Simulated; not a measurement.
# The complex V_Al-V_O in TiAl2O5 (Cmcm) at charge −1, part 2 of 2

Wanted: the geometry of V_Al-V_O at charge −1 in TiAl2O5 (Cmcm), and the states that it brings. We take a cell of 96 host atoms with 1 Al and 1 O taken out.

Plane-wave PAW DFT, PBEsol; relaxation and single points of a defect supercell at fixed charge in a uniform background.

So far: The starting structure; Relaxing the atoms, PBEsol.

## (2) Relaxing the atoms, PBEsol (continued)

Level of this step: plane-wave PAW DFT, PBEsol; relaxation of all atoms of a defect supercell at fixed charge in a uniform background.

Relaxation path:

```
step  energy less that of the first step (eV)  largest force component (eV/Å)
   1                                   0.0000                          2.7854
   2                                  -2.2420                          1.5419
   3                                  -3.7643                          0.8990
   4                                  -3.9456                          0.2709
   5                                  -3.9607                          0.2324
   6                                  -3.9726                          0.0538
   7                                  -3.9734                          0.0285
   8                                  -3.9737                          0.0177
```

The atoms that moved most (Å, from the sites as typed, ahead of the random displacement, the mean shift of all atoms taken out):

```
atom      dx      dy      dz  length
 O56  -0.004   0.249   0.018   0.249
Al53   0.003  -0.059  -0.241   0.248
 O41  -0.017   0.165  -0.163   0.232
 O45   0.000   0.108   0.202   0.229
Ti49   0.001  -0.161   0.160   0.227
 O40  -0.084   0.135   0.041   0.164
  O9   0.090   0.124   0.022   0.155
Ti33  -0.003  -0.093   0.119   0.151
```

The largest force component ends at 0.0177 eV/Å, within the tolerance of 0.02 eV/Å. The energy fell by 3.97 eV, counted from the randomly displaced start.

The atoms nearest to the centre after the run:

```
atom  distance (Å)
 O46         1.949
 O40         2.374
  O9         2.378
Al53         2.443
 O45         2.574
 O59         2.848
Ti49         2.917
 O41         3.105
 O56         3.133
```

## (3) Single point

This run also reports how far each state near the gap is spread, and the spin density at the nuclei.

qm1_M2.point/input.yaml

```yaml
crystal:
  checkpoint: "../qm1_M2.relax_smeared.run"
  host: checkpoint
total_charge: -1
basis:
  ecutwfc: 420
  xc_grid: 2
hamiltonian:
  xc: pbesol
kpoints:
  mp_grid: { grid: [1, 1, 1] }
magnetization:
  spin_polarized: true
  initial_magnetization: 2
  spin_locking: { lock_magnetization: hard }
scf:
  occupations: { method: fermi_dirac, width: 0.01 }
  max_iter: 60
output:
  forces: true
  eigenvalues: true
  charged_corrections:
    epsilon: [4.04, 4.01, 4.42]
    static_epsilon: [10.47, 9.5, 23.16]
    defect_position: [0.483968, 0.451903, 0.586257]
  eigenstates: { localisation: true }
  populations: true
  efg: {}
  band_densities: [{ bands: [v1, v1] }, { bands: [c1, c1] }]
  write_density: true
  write_potential: true
  volumetric_format: npy
  elf: true
checkpoint:
  read: "../qm1_M2.relax_smeared.run"
  write: "../qm1_M2.point.run"
  compress: false
  write_wavefunctions: false
  write_every: 100000
```

On the command line:

```bash
$ dft run input.yaml --threads 4 --pin off --max-ram 6594MiB --backend cpu --events-out ev --progress --plain --runs-dir out
```

Numbers of over 12 decimals in the logs are rounded to 6 here.

The program printed:

```text
[...]
crystal.checkpoint: the structure is that of <dir>, a `relax` run, at its step 8: its result, under pbesol at a charge of -1 e; 94 atoms read, 0 with a starting moment; crystal.structure_sha256 for this input is
[...]
Crystal: 94 atoms, lattice volume = 975.729 Å³
Basis set: ecut = 420 eV, 19047 PW (Γ), exchange–correlation on 150×144×144 points (8 copies of the dense FFT grid, shifted against one another)
Bands: 379, of which v1, the nominal top of the filled ones, is band 284 counted from 1 (283 counted from 0)
Symmetry: 1 space group operations
[...]
k-points: 1
[...]
Stability of the state it starts from, as read at its close in the collinear treatment: not read negative (Ritz values of 1 − χ₀K, real part plus size of imaginary part, from 1.0 to 1.1, by its mixing steps under no symmetry); [...]
Starting moments: Σ|m| = 2 μB on 94 of 94 sites; this step starts from the density that it was given
[...]
SCF iter   1: F=—  HF=-74965.445040 eV  |F-HF|=—  |Δ(HF+E_count)|=         —  Δρ=4.99e-7 (↑1.68e-7 ↓4.99e-7)  dr2=4.28e-9  dr2_m=6.77e-10  M=2.000 μB ∫|m|=2.242 μB  β_m=0.30  ethr=2.40e-12  ⟨swp⟩=4.0  Hψ=1885  notcnv=0
[...]
SCF iter   3: F=-74965.445040 eV  HF=-74965.445040 eV  |F-HF|=8.59e-10  |Δ(HF+E_count)|=  8.59e-10  Δρ=2.44e-7 (↑1.39e-7 ↓2.44e-7)  dr2=1.44e-9  dr2_m=1.77e-10  M=2.000 μB ∫|m|=2.242 μB  ethr=1.00e-12  ⟨swp⟩=6.0  Hψ=2893  notcnv=0
SCF 1 converged in 3 iterations: F = -74965.445040 eV  dr2 = 1.44e-9
[...]
SCF converged after 3 iterations
[...]
Magnetization: 2.0000 μB (285.0000 up, 283.0000 down)
Absolute magnetization: 2.2408 μB (∫|ρ↑−ρ↓|, with the PAW one-centre terms)
[...]
Per-site moments (μB) at R_I (Å): [(0.00420272, 0.757247), (-0.00399898, 0.764893), (7.56860885743848e-5, 0.755929), [... 91 left out ...]
Free energy (F): -74965.445040 eV
[...]
Internal energy: -74965.442545 eV  (E = F + TS)
E sigma→0 (E₀):  -74965.443793 eV
Entropy (-TS):   -0.002495 eV (-0.027 meV/atom)
Fermi energy:    8.106289 (↑ 9.580223, ↓ 6.661579) eV
[...]
--- Forces (eV/Å), atoms counted from 1 ---
  atom   1  Ti     0.00373499    -0.00386284    -0.00848791
  atom   2  Ti     0.00185377     0.01598591     0.01426259
  [... 6 atoms left out ...]
  atom   9  O      0.00338644    -0.00059163    -0.00806505
  [... 30 atoms left out ...]
  atom  40  O     -0.00717617    -0.00284982     0.00643957
  atom  41  O      0.00472779    -0.00228099    -0.00894512
  [... 3 atoms left out ...]
  atom  45  O      0.00163200    -0.00229460    -0.00191303
  atom  46  O      0.00235255    -0.00956953     0.00551422
  [... 2 atoms left out ...]
  atom  49  Ti    -0.00274340    -0.00319798    -0.00224982
  [... 3 atoms left out ...]
  atom  53  Al    -0.00023747     0.00329033    -0.00869206
  [... 2 atoms left out ...]
  atom  56  O      0.00079495     0.00058402     0.00067219
  atom  57  O      0.00041898     0.00036797     0.00199600
  [... 1 atom left out ...]
  atom  59  O      0.00131790     0.00034867    -0.00059593
  [... 35 atoms left out ...]
  max |Σ_I F_I| component: 2.92e-5 eV/Å
--- PAW observables at the nuclei: V_zz in 10²¹ V/m², potentials from the cell's mean, atoms counted from 1 ---
  [... 16 lines on atoms farther from the defect left out ...]
  atom   9  O  V_zz =    +4.184807   η = 0.2600   by run symmetry: allowed
            electrostatic potential = -623.275696 V   contact ρ = 2143.475529 e/Å³   contact ρ_s (e/Å³): all electrons +0.195649, valence +0.520103
  [... 60 lines on atoms farther from the defect left out ...]
  atom  40  O  V_zz =    +3.175614   η = 0.4484   by run symmetry: allowed
[...]
atom  41  O  V_zz =    +3.927091   η = 0.8859   by run symmetry: allowed
[...]
atom  45  O  V_zz =    +2.132962   η = 0.8724   by run symmetry: allowed
[...]
atom  46  O  V_zz =    +2.254048   η = 0.7564   by run symmetry: allowed
[...]
atom  49  Ti V_zz =    +8.734662   η = 0.0971   by run symmetry: allowed
[...]
atom  53  Al V_zz =    +3.499062   η = 0.0643   by run symmetry: allowed
[...]
atom  56  O  V_zz =    +1.336012   η = 0.3837   by run symmetry: allowed
[...]
atom  57  O  V_zz =    +2.188016   η = 0.4734   by run symmetry: allowed
[...]
atom  59  O  V_zz =    -2.313391   η = 0.5448   by run symmetry: allowed
[...]
F Makov-Payne    = n/a  (the rows are of the electrons' constant alone; dft place-levels tells what screens the charge)
[...]
--- Band table (eV) ---
[...]
--- Löwdin populations: 94 sites ---
  site symbol       q [e]    m [muB]
     0     Ti     10.5873     0.0059
     1     Ti     10.5831    -0.0101
  [... 6 atoms left out ...]
     8      O      6.6854     0.2287
  [... 30 atoms left out ...]
    39      O      6.6993     0.1759
    40      O      6.6646     0.3074
  [... 3 atoms left out ...]
    44      O      6.5943     0.0388
    45      O      6.6003     0.0005
  [... 2 atoms left out ...]
    48     Ti     10.7098     0.6314
  [... 3 atoms left out ...]
    52     Al      1.7668     0.0004
  [... 2 atoms left out ...]
    55      O      6.7717    -0.0030
    56      O      6.8050    -0.0002
  [... 1 atom left out ...]
    58      O      6.6480    -0.0229
  [... 35 atoms left out ...]
  spilling = 0.006240 (of n_electrons = 568.000000)
--- Band densities, each state counted as filled ---
  window                                       electrons  max residual (eV)  cut levels
  bands: [v1, v1]                    1.000000 + 1.000000             7.4e-8           0
  bands: [c1, c1]                    1.000000 + 1.000000             1.3e-6           0
```

Elapsed: 29 s, on 4 threads of Arm Neoverse V2, shared host; peak memory 2.1 GiB; 1.8 min of CPU time.

From eigenstates.tsv, first k-point; energies on the run's zero. The participation number counts the atoms that a state is spread over, of 94; bands count from 0.

```
spin  band  energy (eV)  occupation  participation  largest share on  share
down   277        6.228        1.00           40.0               O12   0.06
down   278        6.269        1.00           37.0               O38   0.05
down   279        6.346        1.00           33.1               O38   0.08
down   280        6.563        1.00           18.8               O40   0.11
down   281        6.580        1.00           13.1               O40   0.21
down   282        6.624        0.98           14.2               O41   0.17
down   283        6.699        0.02            7.3               O41   0.27
down   284        9.686        0.00            8.6              Ti79   0.22
down   285        9.891        0.00            2.3              Ti79   0.65
down   286        9.919        0.00            8.2              Ti48   0.29
down   287        9.949        0.00            8.5              Ti48   0.29
  up   279        6.265        1.00           34.8               O41   0.10
  up   280        6.312        1.00           32.0               O38   0.09
  up   281        6.410        1.00           24.0                O9   0.13
  up   282        6.429        1.00           15.0               O40   0.19
  up   283        6.569        1.00           39.5               O12   0.06
  up   284        9.514        1.00            3.7              Ti49   0.50
  up   285        9.646        0.00            8.7              Ti79   0.23
  up   286        9.866        0.00            2.3              Ti79   0.65
  up   287        9.892        0.00           10.4              Ti48   0.22
  up   288        9.923        0.00            6.6              Ti48   0.36
  up   289        9.968        0.00            9.7              Ti64   0.26
```

Under PBEsol at the zone centre alone, the highest filled state is spin up, spread over 4 of 94 atoms, and the lowest empty one, 2.82 eV below it, is spin down, spread over 7 of 94 atoms.

Löwdin populations of the atoms near the centre, and their excess over far atoms of the same element, which can also hold differences between inequivalent host sites (the log counts sites from 0):

```
atom  distance from the centre (Å)  electrons  excess
 O46                          1.95      6.600  -0.128
 O40                          2.37      6.699  -0.029
  O9                          2.38      6.685  -0.043
Al53                          2.44      1.767  -0.019
 O45                          2.57      6.594  -0.134
 O59                          2.85      6.648  -0.080
Ti49                          2.92     10.710   0.118
 O41                          3.10      6.665  -0.064
```

The largest moments in the atoms' spheres: Ti49 0.38, O41 0.24, O9 0.18, O40 0.14, Ti80 0.09, Ti18 0.09 μB.

Isotropic hyperfine couplings from the contact spin densities (Fermi contact term with core polarisation, no dipolar part), the largest:

```
atom  isotope  distance from the centre (Å)  contact spin density (e/Å³)  A (MHz)
Ti49     47Ti                          2.92                       -0.533     10.0
  O9      17O                          2.38                        0.196     -8.8
 O40      17O                          2.37                        0.175     -7.9
 Al6     27Al                          3.66                      -0.0911     -7.9
Al37     27Al                          3.67                      -0.0819     -7.1
 O41      17O                          3.10                        0.119     -5.3
 Al5     27Al                          3.74                      -0.0413     -3.6
Al81     27Al                          5.48                       0.0342      3.0
Al67     27Al                          3.72                      -0.0312     -2.7
 O45      17O                          2.57                       0.0505     -2.3
```

Spin density in the bc plane at fractional x = 0.484, through the centre, with atoms of Ti and Al and O within 0.45 Å of it.

Values in units of 1e-2 e/Å³, 13 rows by 16 columns, each cell a mean:
```
 0.2  0.1  0.0  0.0  0.0  0.0  0.0 -0.1 -0.2 -0.1  0.1  0.1  0.0  0.1  0.0  0.0
 0.1  0.0  0.0  0.0  0.1  0.0  0.0 -0.3 -1.6 -0.7  0.9  2.0  0.5  0.0  0.0  0.0
 0.0  0.0  0.0  0.0  0.1  0.1  0.0 -0.1 -0.4  0.3  1.5  3.1  0.9 -0.1  0.0  0.0
 0.1  0.0  0.0  0.0  0.3  0.2  0.0  0.0  0.1  1.4  8.4  4.3  0.1 -0.1  0.0  0.0
 0.6  0.1  0.0 -0.1  0.0  0.0  0.0  0.0  0.0  0.4  1.8  1.5  0.2  0.0  0.0  0.3
 0.2  0.2 -0.1 -0.1  0.0  0.1  0.0  0.0  0.0  0.0  0.1  0.1  0.0  0.0  0.0  0.0
 0.0  0.0 -0.1  0.2  0.1  0.0  0.0  0.0  0.0  0.0  0.0  0.0  0.0  0.0  0.0  0.0
 0.3 -0.1 -0.2  0.1  0.3  0.0  0.0 -0.1  0.1  0.0  0.0  0.0  0.0  0.1  0.2  1.3
 0.1  0.0  0.0 -0.1  0.0  0.0  0.0  0.0  0.0  0.0  0.0  0.0  0.3  0.6  0.3  0.4
 0.0  0.0  0.0  0.0  0.0  0.0  0.1  0.0  0.0  0.0  0.0  0.0  0.4  1.2  0.1  0.0
 0.0  0.0  0.0  0.0  0.0  0.1  0.0  0.0  0.1  0.0  0.0  0.0  0.4  0.9  0.1  0.0
 0.0  0.0  0.0  0.0  0.0  0.0  0.1  0.2  0.0  0.0  0.0  0.0  0.1  0.1  0.0  0.0
 0.0  0.0  0.0  0.0  0.0  0.0  0.1  0.1  0.0  0.0  0.0  0.0  0.0  0.1  0.0  0.0
```
Columns run along b (10.0 Å), rows up along c (9.6 Å). Atoms in or near the plane, at fractional coordinates: Ti at (0.33, 0.26), Al at (0.36, 0.94), O at (0.46, 0.11), O at (0.05, 0.88), O at (0.46, 0.38), O at (0.04, 0.62), Al at (0.87, 0.94), Al at (0.85, 0.56), O at (0.96, 0.12), O at (0.54, 0.87), O at (0.95, 0.38).

Valence density in the bc plane at fractional x = 0.484, through the centre, with atoms of Ti and Al and O within 0.45 Å of it. It is the smooth field of the valence electrons, not physical close to the nuclei.

Values in e/Å³, 13 rows by 16 columns, each cell a mean:
```
1.2 0.8 0.2 0.2 0.2 0.1 0.1 0.4 0.8 0.5 0.2 0.2 0.2 0.1 0.1 0.5
3.5 1.9 0.2 0.2 0.3 0.2 0.2 1.0 4.0 1.9 0.2 0.1 0.2 0.2 0.2 0.8
0.6 0.5 0.6 0.7 1.0 0.5 0.1 0.3 1.2 0.7 0.5 0.6 0.8 0.5 0.1 0.2
0.4 0.4 0.9 0.8 0.8 0.3 0.1 0.0 0.1 0.1 0.4 0.5 1.0 0.7 0.1 0.2
3.6 1.5 0.2 0.1 0.1 0.1 0.0 0.0 0.0 0.0 0.1 0.2 0.3 0.2 0.2 1.0
2.1 0.9 0.2 0.1 0.1 0.0 0.0 0.0 0.0 0.0 0.1 0.2 0.3 0.1 0.1 0.7
0.3 0.2 0.2 0.2 0.1 0.0 0.1 0.4 0.2 0.1 0.2 0.3 0.3 0.2 0.4 0.6
1.1 0.2 0.3 0.5 0.2 0.1 1.4 4.6 1.8 0.3 0.3 0.5 0.3 0.3 2.1 4.6
0.7 0.1 0.2 0.3 0.4 1.2 1.5 3.3 1.2 0.2 0.2 0.3 0.3 0.6 1.7 3.2
0.1 0.1 0.2 0.3 1.2 5.0 2.0 0.3 0.1 0.1 0.2 0.4 1.3 4.1 1.4 0.3
0.7 0.1 0.1 0.2 0.3 1.0 1.1 1.8 0.6 0.1 0.2 0.3 0.5 1.4 1.3 2.2
1.9 0.2 0.2 0.4 0.3 0.2 2.0 5.7 1.8 0.2 0.2 0.4 0.3 0.2 1.8 5.6
0.4 0.2 0.2 0.5 0.3 0.2 0.6 1.1 0.5 0.2 0.3 0.5 0.3 0.2 0.4 0.9
```
Columns run along b (10.0 Å), rows up along c (9.6 Å). Atoms in or near the plane, at fractional coordinates: Ti at (0.33, 0.26), Al at (0.36, 0.94), O at (0.46, 0.11), O at (0.05, 0.88), O at (0.46, 0.38), O at (0.04, 0.62), Al at (0.87, 0.94), Al at (0.85, 0.56), O at (0.96, 0.12), O at (0.54, 0.87), O at (0.95, 0.38).

ELF of down spins in the bc plane at fractional x = 0.484, through the centre, with atoms of Ti and Al and O within 0.45 Å of it. It is the smooth field of the valence electrons, not physical close to the nuclei.

Ten even steps from '_' (0.00) to '@' (0.85), each cell a mean:
```
++##**--..........______..::--++++::..........______..--
@@@@@@**..__....::______++%%@@@@%%++..__....::..____++@@
%%%%@@##::__........__..%%@@%%%%@@##::____......__..##@@
@@@@@@++..__::======::..**@@@@%%@@**..____::----::..++%%
**##++::..::==##%%##==__--##@@@@##::::::::++####==....==
......::==--==%%@@%%++____--****--..------##@@%%**..____
====::::==----**%%##==____..::::____....--##%%%%++..__::
@@@@##--..__..::--::..__________________..--++++--..==%%
%%%%@@**..____________________________......::::..::%%@@
%%%%@@**..__......__________________....::--::____::%%@@
%%%%%%==..........________....____......::::--______--**
::==--..........______..==++==::....::........____::::::
==::__..==++==::____::**%%%%%%**::..==++==--::..==%%%%**
@@**..::**%%**==..__++@@@@%%@@%%--..++####++::..**@@%%%%
@@##::::==**++--....++@@##++%%@@==..--++++==....**%%++**
@@**......::::....::::**%%%%@@%%--__..::::..__..==%%%%%%
++::____..::::..==**++--**####==....::--::..--======**##
..____..--++==::++**##==..::..____..==++==::++##**--....
--..__..--==--::==****--::--::..__..--++--::++##**----++
%%**..__............::++%%@@%%++..__..::......----++%%@@
@@%%--..::::--::....++@@####@@%%--....::::::____==%%##**
@@%%--..==##**++::..++@@****@@@@--..==****++::..++@@##**
##++....==####++--..==@@@@@@%%**....++%%##++--..==%%@@@@
::......::====--::__..++##++--......--++==--::....==++--
```
Columns run along b (10.0 Å), rows up along c (9.6 Å). Atoms in or near the plane, at fractional coordinates: Ti at (0.33, 0.26), Al at (0.36, 0.94), O at (0.46, 0.11), O at (0.05, 0.88), O at (0.46, 0.38), O at (0.04, 0.62), Al at (0.87, 0.94), Al at (0.85, 0.56), O at (0.96, 0.12), O at (0.54, 0.87), O at (0.95, 0.38).

From the caveats of place-levels on the PBEsol run of this state at the zone centre alone, each cut to its opening words:

- charge −1 (2 μB): how wide its charge is, is not read beside other atoms or cores, and a band state would take no correction
- charge −1 (2 μB): its only k-point is the zone centre, where a defect's energies can be off by tenths of an eV or more
- charge −1 (2 μB): the far atoms show a dipole or second moment of the defect's charge, for which the correction takes or leaves out 0.906 eV: further moments aren't read, and [...]
- charge −1 (2 μB): its displacements don't fall off away from the defect: farther atoms stand 0.031 Å off the host's places
- charge −1 (2 μB): its moments are held at its close (magnetization.spin_locking), by a field of 1.426 eV a Bohr magneton, and its energy and levels are of the state that this [...]
- charge −1 (2 μB): flagged: stability check not made

## (4) What came out

| Item | Value |
| --- | --- |
| charge | −1 |
| total moment | 2.00 μB, locked in the input |
| energy over the lowest state of this charge, uncorrected | 2.61 eV |
| energy gained in the first finished relaxation of this state as set up | 3.97 eV, from the randomly displaced start |
| largest displacement from the ideal sites | 0.25 Å |
| atoms nearest to the centre | O 1.95, O 2.37, O 2.38, Al 2.44, O 2.57, O 2.85 Å |
| correction by place-levels, image charge and alignment (PBEsol) | 0.37 eV |
| highest filled state at the first k-point | spin up, spread over 4 of 94 atoms |
| lowest empty state at the first k-point | 2.82 eV below it, spin down, spread over 7 of 94 atoms |
| largest moment in an atom's sphere | 0.38 μB on Ti49 |
| largest contact hyperfine coupling | 10.0 MHz (47Ti, Ti49) |

At charge −1 the cell relaxes by 3.97 eV from its start (a figure that depends in part on that start) in its first finished relaxation; after the last one (PBEsol) atoms stand up to 0.25 Å from the ideal sites; at the first k-point the highest filled state is spread over 4 of 94 atoms and the lowest empty one lies 2.82 eV below it. place-levels (PBEsol) holds charge −1 at 0 μB (lowest) and 2 μB (2.61 eV over the lowest), and puts (0/−1) at 0.29 eV and (−1/−2) at 3.02 eV (with band filling) above the valence top, with a gap of 3.02 eV. Another run of this charge, with another spin or start, lies 2.61 eV lower under PBEsol at the zone centre alone, so this is not the ground state. The energy fell by 3.974 eV from the randomly displaced start; against the sites as typed, O56 ends farthest off, by 0.25 Å, once the mean shift is taken out. Fixed occupations did not converge here, and a width of 0.01 eV did. What this leaves open: sampling at the zone centre alone can move energies of charged and open-shell states by tenths of an eV or more in cells of this size; PBEsol makes the gap too small and tends to spread out bound carriers.

[Logs are printed without paths, hosts, clocks, repeated set-up lines and the standing remarks that a program may print on its own settings, such as how far it seeks lower states.]

[Hosts, paths, dates, database ids (printed as entryN), source tags and the programs' standing remarks are cut or masked in the printed files.]

[A defect's name tells the site on which it was built; relaxed atoms can leave that site.]

[For some hosts the program warned that the k-mesh of the response run may be too coarse for force constants and the static dielectric constant; such warnings are not shown here.]
